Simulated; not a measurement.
# V_B-C_P in BP (F-43m), charge 0

Aim: the structure, spin and electronic states of V_B-C_P in BP (F-43m) with charge 0. The model is a cell of 54 host atoms with 1 site emptied and C put on another atom's site.

Calculated with an electronic-structure code; plane-wave PAW DFT, r2SCAN; relaxation and single points of a defect supercell.

## Step 1: The structure

The cell holds 53 atoms: 26 B, 26 P and 1 C. Its edges and angles: a = 9.623 Å, b = 9.623 Å, c = 9.623 Å, α = 60.0°, β = 60.0°, γ = 60.0°. It derives from BP (space group F-43m). Nearest the centre at fractional (0.625, 0.292, 0.625): C22 at 0.98 Å, P24 at 2.47 Å, P40 at 2.47 Å, P28 at 2.47 Å, B41 at 2.47 Å, B45 at 2.47 Å, B29 at 2.47 Å, B5 at 3.35 Å.

Known beforehand: the electronic dielectric constant, 9.31, and the static one, 9.42, computed on the host (DFPT, PBEsol, on the r2SCAN cell), and a cell off the functional's own equilibrium shifts the ionic part.

The cell's shortest repeat is 9.6 Å.

The run is spin-polarised, with the moment locked to 2 μB.

## Step 2: Relaxation, r2SCAN

Each atom starts 0.05 Å or so off its site in a random direction: a symmetric start keeps its symmetry, and would miss off-centre moves and Jahn–Teller distortions. Forces are taken on a 2×2×2 shifted mesh. The moment is locked at 2 μB to get this spin state; other moments, where tried, are runs of their own.

q0_M2.relax/input.yaml

```yaml
crystal:
  lattice:
    - [0.0, 6.80455623, 6.80455623]
    - [6.80455623, 0.0, 6.80455623]
    - [6.80455623, 6.80455623, 0.0]
  atoms:
    - { symbol: B, position: [0.0, 0.0, 0.0] }
    - { symbol: P, position: [0.25, 0.25, 0.25] }
    - { symbol: B, position: [0.0, 0.0, 0.33333333] }
    - { symbol: P, position: [0.25, 0.25, 0.58333333] }
    - { symbol: B, position: [0.0, 0.0, 0.66666667] }
    - { symbol: P, position: [0.25, 0.25, 0.91666667] }
    - { symbol: B, position: [0.0, 0.33333333, 0.0] }
    - { symbol: P, position: [0.25, 0.58333333, 0.25] }
    - { symbol: B, position: [0.0, 0.33333333, 0.33333333] }
    - { symbol: P, position: [0.25, 0.58333333, 0.58333333] }
    - { symbol: B, position: [0.0, 0.33333333, 0.66666667] }
    - { symbol: P, position: [0.25, 0.58333333, 0.91666667] }
    - { symbol: B, position: [0.0, 0.66666667, 0.0] }
    - { symbol: P, position: [0.25, 0.91666667, 0.25] }
    - { symbol: B, position: [0.0, 0.66666667, 0.33333333] }
    - { symbol: P, position: [0.25, 0.91666667, 0.58333333] }
    - { symbol: B, position: [0.0, 0.66666667, 0.66666667] }
    - { symbol: P, position: [0.25, 0.91666667, 0.91666667] }
    - { symbol: B, position: [0.33333333, 0.0, 0.0] }
    - { symbol: P, position: [0.58333333, 0.25, 0.25] }
    - { symbol: B, position: [0.33333333, 0.0, 0.33333333] }
    - { symbol: C, position: [0.58333333, 0.25, 0.58333333] }
    - { symbol: B, position: [0.33333333, 0.0, 0.66666667] }
    - { symbol: P, position: [0.58333333, 0.25, 0.91666667] }
    - { symbol: B, position: [0.33333333, 0.33333333, 0.0] }
    - { symbol: P, position: [0.58333333, 0.58333333, 0.25] }
    - { symbol: B, position: [0.33333333, 0.33333333, 0.33333333] }
    - { symbol: P, position: [0.58333333, 0.58333333, 0.58333333] }
    - { symbol: B, position: [0.33333333, 0.33333333, 0.66666667] }
    - { symbol: P, position: [0.58333333, 0.58333333, 0.91666667] }
    - { symbol: B, position: [0.33333333, 0.66666667, 0.0] }
    - { symbol: P, position: [0.58333333, 0.91666667, 0.25] }
    - { symbol: B, position: [0.33333333, 0.66666667, 0.33333333] }
    - { symbol: P, position: [0.58333333, 0.91666667, 0.58333333] }
    - { symbol: B, position: [0.33333333, 0.66666667, 0.66666667] }
    - { symbol: P, position: [0.58333333, 0.91666667, 0.91666667] }
    - { symbol: B, position: [0.66666667, 0.0, 0.0] }
    - { symbol: P, position: [0.91666667, 0.25, 0.25] }
    - { symbol: B, position: [0.66666667, 0.0, 0.33333333] }
    - { symbol: P, position: [0.91666667, 0.25, 0.58333333] }
    - { symbol: B, position: [0.66666667, 0.0, 0.66666667] }
    - { symbol: P, position: [0.91666667, 0.25, 0.91666667] }
    - { symbol: B, position: [0.66666667, 0.33333333, 0.0] }
    - { symbol: P, position: [0.91666667, 0.58333333, 0.25] }
    - { symbol: B, position: [0.66666667, 0.33333333, 0.33333333] }
    - { symbol: P, position: [0.91666667, 0.58333333, 0.58333333] }
    - { symbol: P, position: [0.91666667, 0.58333333, 0.91666667] }
    - { symbol: B, position: [0.66666667, 0.66666667, 0.0] }
    - { symbol: P, position: [0.91666667, 0.91666667, 0.25] }
    - { symbol: B, position: [0.66666667, 0.66666667, 0.33333333] }
    - { symbol: P, position: [0.91666667, 0.91666667, 0.58333333] }
    - { symbol: B, position: [0.66666667, 0.66666667, 0.66666667] }
    - { symbol: P, position: [0.91666667, 0.91666667, 0.91666667] }
  host:
    repeats: [3, 3, 3]
    atoms:
      - { symbol: B, position: [0.0, 0.0, 0.0] }
      - { symbol: P, position: [0.75, 0.75, 0.75] }
basis:
  ecutwfc: 500
  xc_grid: 2
hamiltonian:
  xc: r2scan
  pseudopotentials: { kind: paw, paw: { folder: soft_1 } }
kpoints:
  mp_grid: { grid: [2, 2, 2], shift: [0.5, 0.5, 0.5] }
magnetization:
  spin_polarized: true
  initial_magnetization: 2
  spin_locking: { lock_magnetization: hard }
scf:
  occupations: { method: fixed }
  max_iter: 80
output:
  forces: true
  charged_corrections:
    epsilon: 9.31
    static_epsilon: 9.42
    defect_position: [0.625, 0.291667, 0.625]
relax:
  f_tol: 0.02
  max_steps: 80
  random_displacement: { amplitude: 0.05, seed: 8927 }
checkpoint:
  write: "../q0_M2.relax.run"
  compress: false
  write_wavefunctions: true
  write_every: 100000
```

Command:

```sh
$ dft run input.yaml --threads 4 --pin off --max-ram 7536MiB --backend cpu --events-out ev --progress --plain --runs-dir out
```

Numbers of over 12 decimals in the logs are rounded to 6 here.

What it wrote:

```text
[... repeated set-up lines and file paths are left out, and long positions are rounded to six places ...]
Warning: This run holds its total moment fixed (magnetization.spin_locking.lock_magnetization: hard) and mixes its density by anderson or broyden (scf.mixing.algorithm, typed or taken by auto). [...]
Engine: dft, aarch64-unknown-linux-gnu
Pseudopotentials: kind: paw
Pseudopotential: B, paw, valence charge 3, recommended cutoff 500 eV (meta_gga), soft_1/B.paw
Pseudopotential: P, paw, valence charge 5, recommended cutoff 500 eV (meta_gga), soft_1/P.paw
Pseudopotential: C, paw, valence charge 4, recommended cutoff 500 eV (meta_gga), soft_1/C.paw
Functional definition: r2SCAN
  parameter k0 = 0.174
  parameter k1 = 0.065
  parameter a1 = 4.9479
  exchange = r2scan_x(k0 = k0, k1 = k1, a1 = a1)
  correlation = r2scan_c
Crystal: 53 atoms, lattice volume = 630.129 Å³
Basis set: ecut = 500 eV, 16049 PW (Γ), exchange–correlation on 144×144×144 points (8 copies of the dense FFT grid, shifted against one another)
Bands: 160, of which v1, the nominal top of the filled ones, is band 106 counted from 1 (105 counted from 0)
Symmetry: 1 space group operations
k-points: 4 of 8 (time reversal used)
Non-local potential: B, projectors of the file, l = 0: 2, l = 1: 2, l = 2: 1
Non-local potential: P, projectors of the file, l = 0: 2, l = 1: 2, l = 2: 1
Non-local potential: C, projectors of the file, l = 0: 2, l = 1: 2, l = 2: 1
PAW form: soft (Blöchl's): semilocal exchange-correlation on the pseudo side does not see the compensation charge
PAW frozen core: B, regenerated for the run's functional (the file was generated under x = pbe(κ = 0.804, μ = 0.219515), c = pbe(β = 0.066725))
PAW frozen core: P, regenerated for the run's functional (the file was generated under x = pbe(κ = 0.804, μ = 0.219515), c = pbe(β = 0.066725))
PAW frozen core: C, regenerated for the run's functional (the file was generated under x = pbe(κ = 0.804, μ = 0.219515), c = pbe(β = 0.066725))
PAW one-centre angular grid: B, 302 points (default); XC on 223 of its mesh's 2233 points in the sphere
PAW one-centre angular grid: P, 302 points (default); XC on 160 Gauss nodes
PAW one-centre angular grid: C, 302 points (default); XC on 219 of its mesh's 2255 points in the sphere
Initial density: superposition of atomic densities (chi_scale 0.1, normalization cell, long waves kept (reshape's long-wave potential 0.13 eV rms))
Starting moments: Σ|m| = 2 μB on 53 of 53 sites
Initial wavefunctions: pseudopotential atomic-orbital guess
Functional: x = r2scan, c = r2scan; τ floored in thin density (d = 2e-4 eV/Å³)
SCF iter   1: F=—  HF=-24085.975203 eV  |F-HF|=—  |Δ(HF+E_count)|=         —  Δρ=4.28e-2 (↑4.14e-2 ↓4.28e-2)  dr2=4.95e1  dr2_τ=1.36e0  dr2_m=1.36e-1  M=2.000 μB ∫|m|=2.003 μB  β_m=1.20  ethr=3.10e-3  ⟨swp⟩=5.5  Hψ=4760  notcnv=0  defer=398
preconditioner: auto → Resta (q_TF=auto, 2.275 Å⁻¹)  ε∞=4.5  [insulator: Δε(μ)=0.097 eV  Ē_g=11.543 eV  n_scr=136 (ndim 8)  ℏωp=21.5 eV  f_vac=0.000  ε∞_Penn≈4.5]
spin=Collinear: Resta preconditioning applied to the charge; magnetization (m = ρ↑ − ρ↓) channel mixes plain (no charge-response kernel on spin).
SCF iter   2: F=—  HF=-24079.751805 eV  |F-HF|=—  |Δ(HF+E_count)|=    6.22e0  Δρ=2.89e-2 (↑2.86e-2 ↓2.89e-2)  dr2=2.14e1  dr2_τ=4.95e-2  dr2_m=8.99e-3  M=2.000 μB ∫|m|=2.090 μB  β_m=1.20  ethr=3.10e-3  ⟨swp⟩=2.9  Hψ=2008  notcnv=0  defer=407  κ⁻¹=1.0e0(r=1)
SCF iter   3: F=—  HF=-24076.740589 eV  |F-HF|=—  |Δ(HF+E_count)|=    3.01e0  Δρ=1.18e-2 (↑1.18e-2 ↓1.13e-2)  dr2=3.17e0  dr2_τ=1.32e-2  dr2_m=2.43e-2  M=2.000 μB ∫|m|=2.245 μB  β_m=1.20  ethr=3.10e-3  ⟨swp⟩=3.0  Hψ=1992  notcnv=0  defer=411  κ⁻¹=7.0e-2(r=2)
SCF iter   4: F=—  HF=-24076.611295 eV  |F-HF|=—  |Δ(HF+E_count)|=   1.29e-1  Δρ=5.44e-3 (↑5.37e-3 ↓5.44e-3)  dr2=7.70e-1  dr2_τ=4.14e-3  dr2_m=1.86e-3  M=2.000 μB ∫|m|=2.263 μB  β_m=1.20  ethr=1.49e-3  ⟨swp⟩=2.5  Hψ=1739  notcnv=0  defer=415  κ⁻¹=2.1e-2(r=3)
SCF iter   5: F=—  HF=-24076.617576 eV  |F-HF|=—  |Δ(HF+E_count)|=   6.28e-3  Δρ=2.60e-3 (↑2.50e-3 ↓2.60e-3)  dr2=1.68e-1  dr2_τ=5.64e-4  dr2_m=1.34e-3  M=2.000 μB ∫|m|=2.184 μB  β_m=1.20  ethr=3.63e-4  ⟨swp⟩=3.0  Hψ=1570  notcnv=0  defer=416  κ⁻¹=4.0e-3(r=4)
SCF iter   6: F=—  HF=-24076.638001 eV  |F-HF|=—  |Δ(HF+E_count)|=   2.04e-2  Δρ=9.40e-4 (↑9.40e-4 ↓8.36e-4)  dr2=1.82e-2  dr2_τ=1.45e-4  dr2_m=2.20e-4  M=2.000 μB ∫|m|=2.164 μB  β_m=1.20  ethr=7.91e-5  ⟨swp⟩=2.9  Hψ=1727  notcnv=0  defer=416  κ⁻¹=5.5e-4(r=5)
SCF iter   7: F=—  HF=-24076.642448 eV  |F-HF|=—  |Δ(HF+E_count)|=   4.45e-3  Δρ=4.76e-4 (↑4.76e-4 ↓4.47e-4)  dr2=3.77e-3  dr2_τ=6.88e-5  dr2_m=6.13e-5  M=2.000 μB ∫|m|=2.172 μB  β_m=1.20  ethr=8.57e-6  ⟨swp⟩=3.0  Hψ=1770  notcnv=0  defer=416  κ⁻¹=9.7e-5(r=6)
SCF iter   8: F=—  HF=-24076.643292 eV  |F-HF|=—  |Δ(HF+E_count)|=   8.44e-4  Δρ=2.96e-4 (↑2.87e-4 ↓2.96e-4)  dr2=1.07e-3  dr2_τ=2.74e-5  dr2_m=8.36e-6  M=2.000 μB ∫|m|=2.174 μB  β_m=1.20  ethr=1.78e-6  ⟨swp⟩=2.0  Hψ=1842  notcnv=0  defer=416  κ⁻¹=2.7e-5(r=7)
SCF iter   9: F=—  HF=-24076.644036 eV  |F-HF|=—  |Δ(HF+E_count)|=   7.45e-4  Δρ=1.30e-4 (↑1.30e-4 ↓1.05e-4)  dr2=2.53e-4  dr2_τ=3.45e-6  dr2_m=1.15e-5  M=2.000 μB ∫|m|=2.174 μB  β_m=1.20  ethr=5.06e-7  ⟨swp⟩=2.0  Hψ=1594  notcnv=0  defer=416  κ⁻¹=2.5e-6(r=8)
SCF iter  10: F=—  HF=-24076.644090 eV  |F-HF|=—  |Δ(HF+E_count)|=   5.38e-5  Δρ=7.01e-5 (↑6.69e-5 ↓7.01e-5)  dr2=6.42e-5  dr2_τ=8.62e-7  dr2_m=5.18e-7  M=2.000 μB ∫|m|=2.173 μB  β_m=1.20  ethr=1.20e-7  ⟨swp⟩=2.1  Hψ=1590  notcnv=0  defer=416  κ⁻¹=2.0e-6(r=8)
SCF iter  11: F=—  HF=-24076.644137 eV  |F-HF|=—  |Δ(HF+E_count)|=   4.71e-5  Δρ=2.22e-5 (↑1.68e-5 ↓2.22e-5)  dr2=5.05e-6  dr2_τ=8.39e-8  dr2_m=2.72e-7  M=2.000 μB ∫|m|=2.173 μB  β_m=1.20  ethr=4.72e-9  ⟨swp⟩=3.0  Hψ=4449  notcnv=0  κ⁻¹=2.8e-6(r=8)
SCF iter  12: F=-24076.644141 eV  HF=-24076.644141 eV  |F-HF|=3.15e-9  |Δ(HF+E_count)|=   3.60e-6  Δρ=1.06e-5 (↑1.06e-5 ↓1.02e-5)  dr2=1.49e-6  dr2_τ=3.40e-8  dr2_m=1.47e-8  M=2.000 μB ∫|m|=2.173 μB  ethr=2.38e-9  ⟨swp⟩=4.0  Hψ=2911  notcnv=0
SCF 1 converged in 12 iterations: F = -24076.644141 eV  dr2 = 1.49e-6
  greatest PAW one-centre occupation: 0.795 electrons in one spin orbital (limit 2), on the P atom at site 39 (counted from 0), in its partial waves of l = 0
relax step   1: F+E_penalty+E_count = -24076.64414099 eV  Δ(F+E_penalty+E_count) = +0.000e0 eV  max|allowed force component| = 2.445e0 eV/Å  Δτ_max = 0.0000 Å  (12 SCF iters, dr2 threshold 1.00e-5 eV, accepted)
[... the SCF cycles and remarks between the steps are left out from here to the last step ...]
relax step   2: F+E_penalty+E_count = -24078.98240975 eV  Δ(F+E_penalty+E_count) = -2.338e0 eV  max|allowed force component| = 1.622e0 eV/Å  Δτ_max = 0.1949 Å  (10 SCF iters, dr2 threshold 1.00e-4 eV, accepted)
relax step   3: F+E_penalty+E_count = -24080.31923126 eV  Δ(F+E_penalty+E_count) = -1.337e0 eV  max|allowed force component| = 4.432e-1 eV/Å  Δτ_max = 0.1954 Å  (9 SCF iters, dr2 threshold 1.00e-4 eV, accepted)
relax step   4: F+E_penalty+E_count = -24080.38089247 eV  Δ(F+E_penalty+E_count) = -6.166e-2 eV  max|allowed force component| = 1.816e-1 eV/Å  Δτ_max = 0.0402 Å  (8 SCF iters, dr2 threshold 1.47e-5 eV, accepted)
relax step   5: F+E_penalty+E_count = -24080.38413174 eV  Δ(F+E_penalty+E_count) = -3.239e-3 eV  max|allowed force component| = 7.000e-2 eV/Å  Δτ_max = 0.0167 Å  (7 SCF iters, dr2 threshold 2.46e-6 eV, accepted)
relax step   6: F+E_penalty+E_count = -24080.38471262 eV  Δ(F+E_penalty+E_count) = -5.809e-4 eV  max|allowed force component| = 1.758e-2 eV/Å  Δτ_max = 0.0092 Å  (7 SCF iters, dr2 threshold 7.28e-7 eV, accepted)
relax step   7: F+E_penalty+E_count = -24080.38471263 eV  Δ(F+E_penalty+E_count) = -5.512e-9 eV  max|allowed force component| = 1.758e-2 eV/Å  Δτ_max = 0.0000 Å  (2 SCF iters, accepted)
relax step   8: F+E_penalty+E_count = -24080.38484080 eV  Δ(F+E_penalty+E_count) = -1.282e-4 eV  max|allowed force component| = 3.248e-3 eV/Å  Δτ_max = 0.0017 Å  (6 SCF iters, accepted)
SCF iter   1: F=—  HF=-24080.384843 eV  |F-HF|=—  |Δ(HF+E_count)|=         —  Δρ=7.38e-6 (↑6.77e-6 ↓7.38e-6)  dr2=1.11e-6  dr2_τ=1.50e-7  dr2_m=6.62e-9  M=2.000 μB ∫|m|=2.161 μB  β_m=1.20  ethr=5.82e-9  ⟨swp⟩=4.1  Hψ=2529  notcnv=0  defer=413
SCF iter   2: F=—  HF=-24080.384843 eV  |F-HF|=—  |Δ(HF+E_count)|=   3.16e-7  Δρ=5.06e-6 (↑5.06e-6 ↓5.01e-6)  dr2=5.11e-7  dr2_τ=1.06e-9  dr2_m=6.28e-10  M=2.000 μB ∫|m|=2.161 μB  β_m=1.20  ethr=5.25e-10  ⟨swp⟩=2.2  Hψ=1849  notcnv=0  defer=413  κ⁻¹=1.0e0(r=1)
SCF iter   3: F=—  HF=-24080.384843 eV  |F-HF|=—  |Δ(HF+E_count)|=   5.77e-8  Δρ=2.47e-6 (↑2.47e-6 ↓2.45e-6)  dr2=1.05e-7  dr2_τ=2.87e-10  dr2_m=1.27e-10  M=2.000 μB ∫|m|=2.161 μB  β_m=1.20  ethr=2.41e-10  ⟨swp⟩=2.4  Hψ=1550  notcnv=0  defer=413  κ⁻¹=1.8e-1(r=2)
SCF iter   4: F=-24080.384843 eV  HF=-24080.384843 eV  |F-HF|=1.16e-9  |Δ(HF+E_count)|=   2.12e-9  Δρ=7.72e-7 (↑7.72e-7 ↓7.50e-7)  dr2=1.24e-8  dr2_τ=3.32e-11  dr2_m=6.27e-11  M=2.000 μB ∫|m|=2.161 μB  ethr=4.72e-11  ⟨swp⟩=4.1  Hψ=3329  notcnv=0
SCF 9 converged in 4 iterations: F = -24080.384843 eV  dr2 = 1.24e-8
relax step   9: F+E_penalty+E_count = -24080.38484293 eV  Δ(F+E_penalty+E_count) = -2.128e-6 eV  max|allowed force component| = 7.733e-4 eV/Å  Δτ_max = 0.0002 Å  (4 SCF iters, accepted)
NSCF: frozen V_eff on 4 k-points
the band table was solved once a step of the walk had ended and its energy, with any forces and stress, was formed, with the checks that follow a solve (8195 applications of the Hamiltonian). They found nothing against the state; [...]
iter 1 solved again at ethr=5.85e-12 eV; its pass at ethr=3.10e-3 eV (dr2=1.24e-8 eV) is discarded
SCF iter   1: F=—  HF=-24080.384843 eV  |F-HF|=—  |Δ(HF+E_count)|=         —  Δρ=7.72e-7 (↑7.72e-7 ↓7.50e-7)  dr2=1.24e-8  dr2_τ=3.33e-11  dr2_m=6.25e-11  M=2.000 μB ∫|m|=2.161 μB  β_m=1.20  ethr=5.85e-12  ⟨swp⟩=1.0  Hψ=3552  notcnv=0
SCF iter   2: F=-24080.384843 eV  HF=-24080.384843 eV  |F-HF|=2.91e-10  |Δ(HF+E_count)|=  8.26e-10  Δρ=5.63e-7 (↑5.63e-7 ↓5.63e-7)  dr2=6.19e-9  dr2_τ=1.53e-11  dr2_m=9.74e-12  M=2.000 μB ∫|m|=2.161 μB  ethr=5.85e-12  ⟨swp⟩=2.4  Hψ=2163  notcnv=0
SCF 10 converged in 2 iterations: F = -24080.384843 eV  dr2 = 6.19e-9
NSCF: frozen V_eff on 4 k-points
the band table was solved once a step of the walk had ended and its energy, with any forces and stress, was formed, with the checks that follow a solve (4909 applications of the Hamiltonian). They found nothing against the state; [...]
SCF converged after 2 iterations
Stability not checked: this state was not tested for a lower state beside it, because the mixer in use, unlike msr1, does not test its closes by its own steps (another_mixer; see scf.mixing.algorithm and scf.lower_state_search)
Magnetization: 2.0000 μB (107.0000 up, 105.0000 down)
Absolute magnetization: 2.1652 μB (∫|ρ↑−ρ↓|, with the PAW one-centre terms)
Spin contamination: 0.0349 ħ² per cell (⟨S²⟩ above its minimum at these occupations)
Per-site moments (μB) at R_I (Å): [(0.00010939, 0.810280), (0.023834, 0.808493), (0.00019731, 0.805476), [... 50 left out ...]
Free energy (F): -24080.384843 eV
Harris-Foulkes:  -24080.384843 eV  (|F-HF|=2.91e-10)
Internal energy: -24080.384843 eV  (E = F + TS)
E sigma→0 (E₀):  -24080.384843 eV
Fermi energy:    8.935244 (↑ 9.232509, ↓ 8.371182) eV
--- Per-component energies (eV) ---
  E_band       = 437.277562
  E_kinetic    = 3199.575876
  E_local      = -1822.891247  (includes V_loc(G=0)·N_el)
  E_nonlocal   = 1034.264279
  E_hartree    = 525.516169
  E_xc         = -2675.351701
  E_vxc        = -2883.592395  (∫ρ·V_xc dr)
  E_paw        = -16886.831023  (= ΣΔE_a)
  E_vpaw       = -272.743754  (= ΣTr[D̂ρ^β])
  E_aug_tail   = 0.000008  (compensation charges beyond the density's cutoff)
  E_vtau       = 131.632071  (kinetic-family band-sum trace: ∫τ·v_τ [+ j·A + Jᵃ·Aᵃ] dr)
  E_ewald      = -7451.801034
  E_core_change = -2.866170  (= ΣΔE_core)
  E_smearing   = -0.000000  (= −TS)
  E_closure    = -0.000000  (closes the sum)
  Σ components = -24080.384843   (vs F -24080.384843, Δ=0.00e0)
--- Forces (eV/Å), atoms counted from 1 ---
  atom   1  B     -0.00013264     0.00002247     0.00006833
  atom   2  P     -0.00000690     0.00017914     0.00016071
  [... 2 atoms left out ...]
  atom   5  B      0.00002048    -0.00014770    -0.00009181
  [... 16 atoms left out ...]
  atom  22  C      0.00056902     0.00075588     0.00030233
  [... 1 atom left out ...]
  atom  24  P     -0.00032861    -0.00009613    -0.00010536
  [... 3 atoms left out ...]
  atom  28  P     -0.00003204     0.00000522    -0.00029240
  atom  29  B     -0.00042271    -0.00013990    -0.00022199
  [... 7 atoms left out ...]
  atom  37  B     -0.00009912    -0.00011344    -0.00000135
  [... 2 atoms left out ...]
  atom  40  P      0.00003385     0.00008760    -0.00045960
  atom  41  B      0.00017423    -0.00033191     0.00000458
  [... 3 atoms left out ...]
  atom  45  B     -0.00018966    -0.00019105    -0.00041285
  [... 5 atoms left out ...]
  atom  51  P      0.00022242    -0.00005541    -0.00032697
  [... 2 atoms left out ...]
  max |Σ_I F_I| component: 1.50e-3 eV/Å
--- Band table (eV; the first three rows and the last of 8) ---
  k-point 0 ↑: bands = ["-7.2269", "-6.2069", "-5.5995", "-5.5470", [... 152 left out ...] "15.1812", "15.3163", "15.3226", "15.6463"]
  k-point 1 ↑: bands = ["-6.8905", "-6.5554", "-6.1769", "-5.8637", [... 152 left out ...] "15.2387", "15.2820", "15.3296", "15.4208"]
  [... further k-points left out ...]
--- Relaxed structure (9 steps of the walk, 9 accepted, 0 SCFs on fresh bases) ---
  F+E_penalty+E_count = -24080.38484293 eV   max|allowed force component| = 7.733e-4 eV/Å
  atoms:
    - { symbol: B, position: [5.590638116026144e-6, 0.000660, 0.000145] }
    - { symbol: P, position: [0.249312, 0.249675, 0.249774] }
    [... 2 atoms left out ...]
    - { symbol: B, position: [-0.001513, 0.001638, 0.666865] }
    [... 16 atoms left out ...]
    - { symbol: C, position: [0.564403, 0.231356, 0.564492] }
    [... 1 atom left out ...]
    - { symbol: P, position: [0.583822, 0.250798, 0.921437] }
    [... 3 atoms left out ...]
    - { symbol: P, position: [0.582403, 0.589075, 0.584411] }
    - { symbol: B, position: [0.361729, 0.321445, 0.654379] }
    [... 7 atoms left out ...]
    - { symbol: B, position: [0.667030, 0.002684, -0.002845] }
    [... 2 atoms left out ...]
    - { symbol: P, position: [0.922151, 0.249355, 0.584386] }
    - { symbol: B, position: [0.654496, 0.028676, 0.654378] }
    [... 3 atoms left out ...]
    - { symbol: B, position: [0.654593, 0.321540, 0.361821] }
    [... 5 atoms left out ...]
    - { symbol: P, position: [0.911893, 0.922781, 0.581997] }
    [... 2 atoms left out ...]
```

Elapsed: 8 min, on 4 threads of Arm Neoverse V2, shared host; peak memory 3.5 GiB; 27 min of CPU time.

Relaxation path:

| step | energy less that of the first step (eV) | largest force component (eV/Å) |
| --- | --- | --- |
| 1 | 0.0000 | 2.4450 |
| 2 | -2.3383 | 1.6218 |
| 3 | -3.6751 | 0.4432 |
| 4 | -3.7368 | 0.1816 |
| 5 | -3.7400 | 0.0700 |
| 6 | -3.7406 | 0.0176 |
| 7 | -3.7406 | 0.0176 |
| 8 | -3.7407 | 0.0032 |
| 9 | -3.7407 | 0.0008 |

The atoms that moved most (Å, from the sites as typed, ahead of the random displacement):

| atom | dx | dy | dz | length |
| --- | --- | --- | --- | --- |
| C22 | -0.256 | -0.256 | -0.255 | 0.443 |
| B29 | -0.166 | 0.110 | 0.113 | 0.229 |
| B41 | 0.110 | -0.166 | 0.113 | 0.229 |
| B45 | 0.112 | 0.112 | -0.162 | 0.227 |
| P40 | 0.002 | 0.045 | 0.033 | 0.056 |
| P28 | 0.045 | 0.002 | 0.033 | 0.056 |
| P36 | 0.009 | -0.042 | 0.033 | 0.054 |
| P6 | -0.042 | 0.009 | 0.033 | 0.054 |

The largest force component ends at 0.0008 eV/Å, within the tolerance of 0.02 eV/Å. The energy fell by 3.74 eV, counted from the randomly displaced start.

Neighbours of the ideal centre at the end:

| atom | distance (Å) |
| --- | --- |
| C22 | 1.425 |
| B45 | 2.283 |
| B41 | 2.283 |
| B29 | 2.285 |
| P24 | 2.520 |
| P40 | 2.524 |
| P28 | 2.526 |
| P36 | 3.304 |
| P38 | 3.304 |
| P51 | 3.305 |
| P6 | 3.305 |
| P26 | 3.305 |
| P10 | 3.307 |
| B37 | 3.330 |
| B25 | 3.331 |
| B9 | 3.335 |

[end of part 1 of 2]

[Logs are printed without paths, hosts, clocks, repeated set-up lines and the standing remarks that a program may print on its own settings, such as how far it seeks lower states.]

[Hosts, paths, dates, database ids (printed as entryN), source tags and the programs' standing remarks are cut or masked in the printed files.]

[A defect's name tells the site on which it was built; relaxed atoms can leave that site.]

[For some hosts the program warned that the k-mesh of the response run may be too coarse for force constants and the static dielectric constant; such warnings are not shown here.]
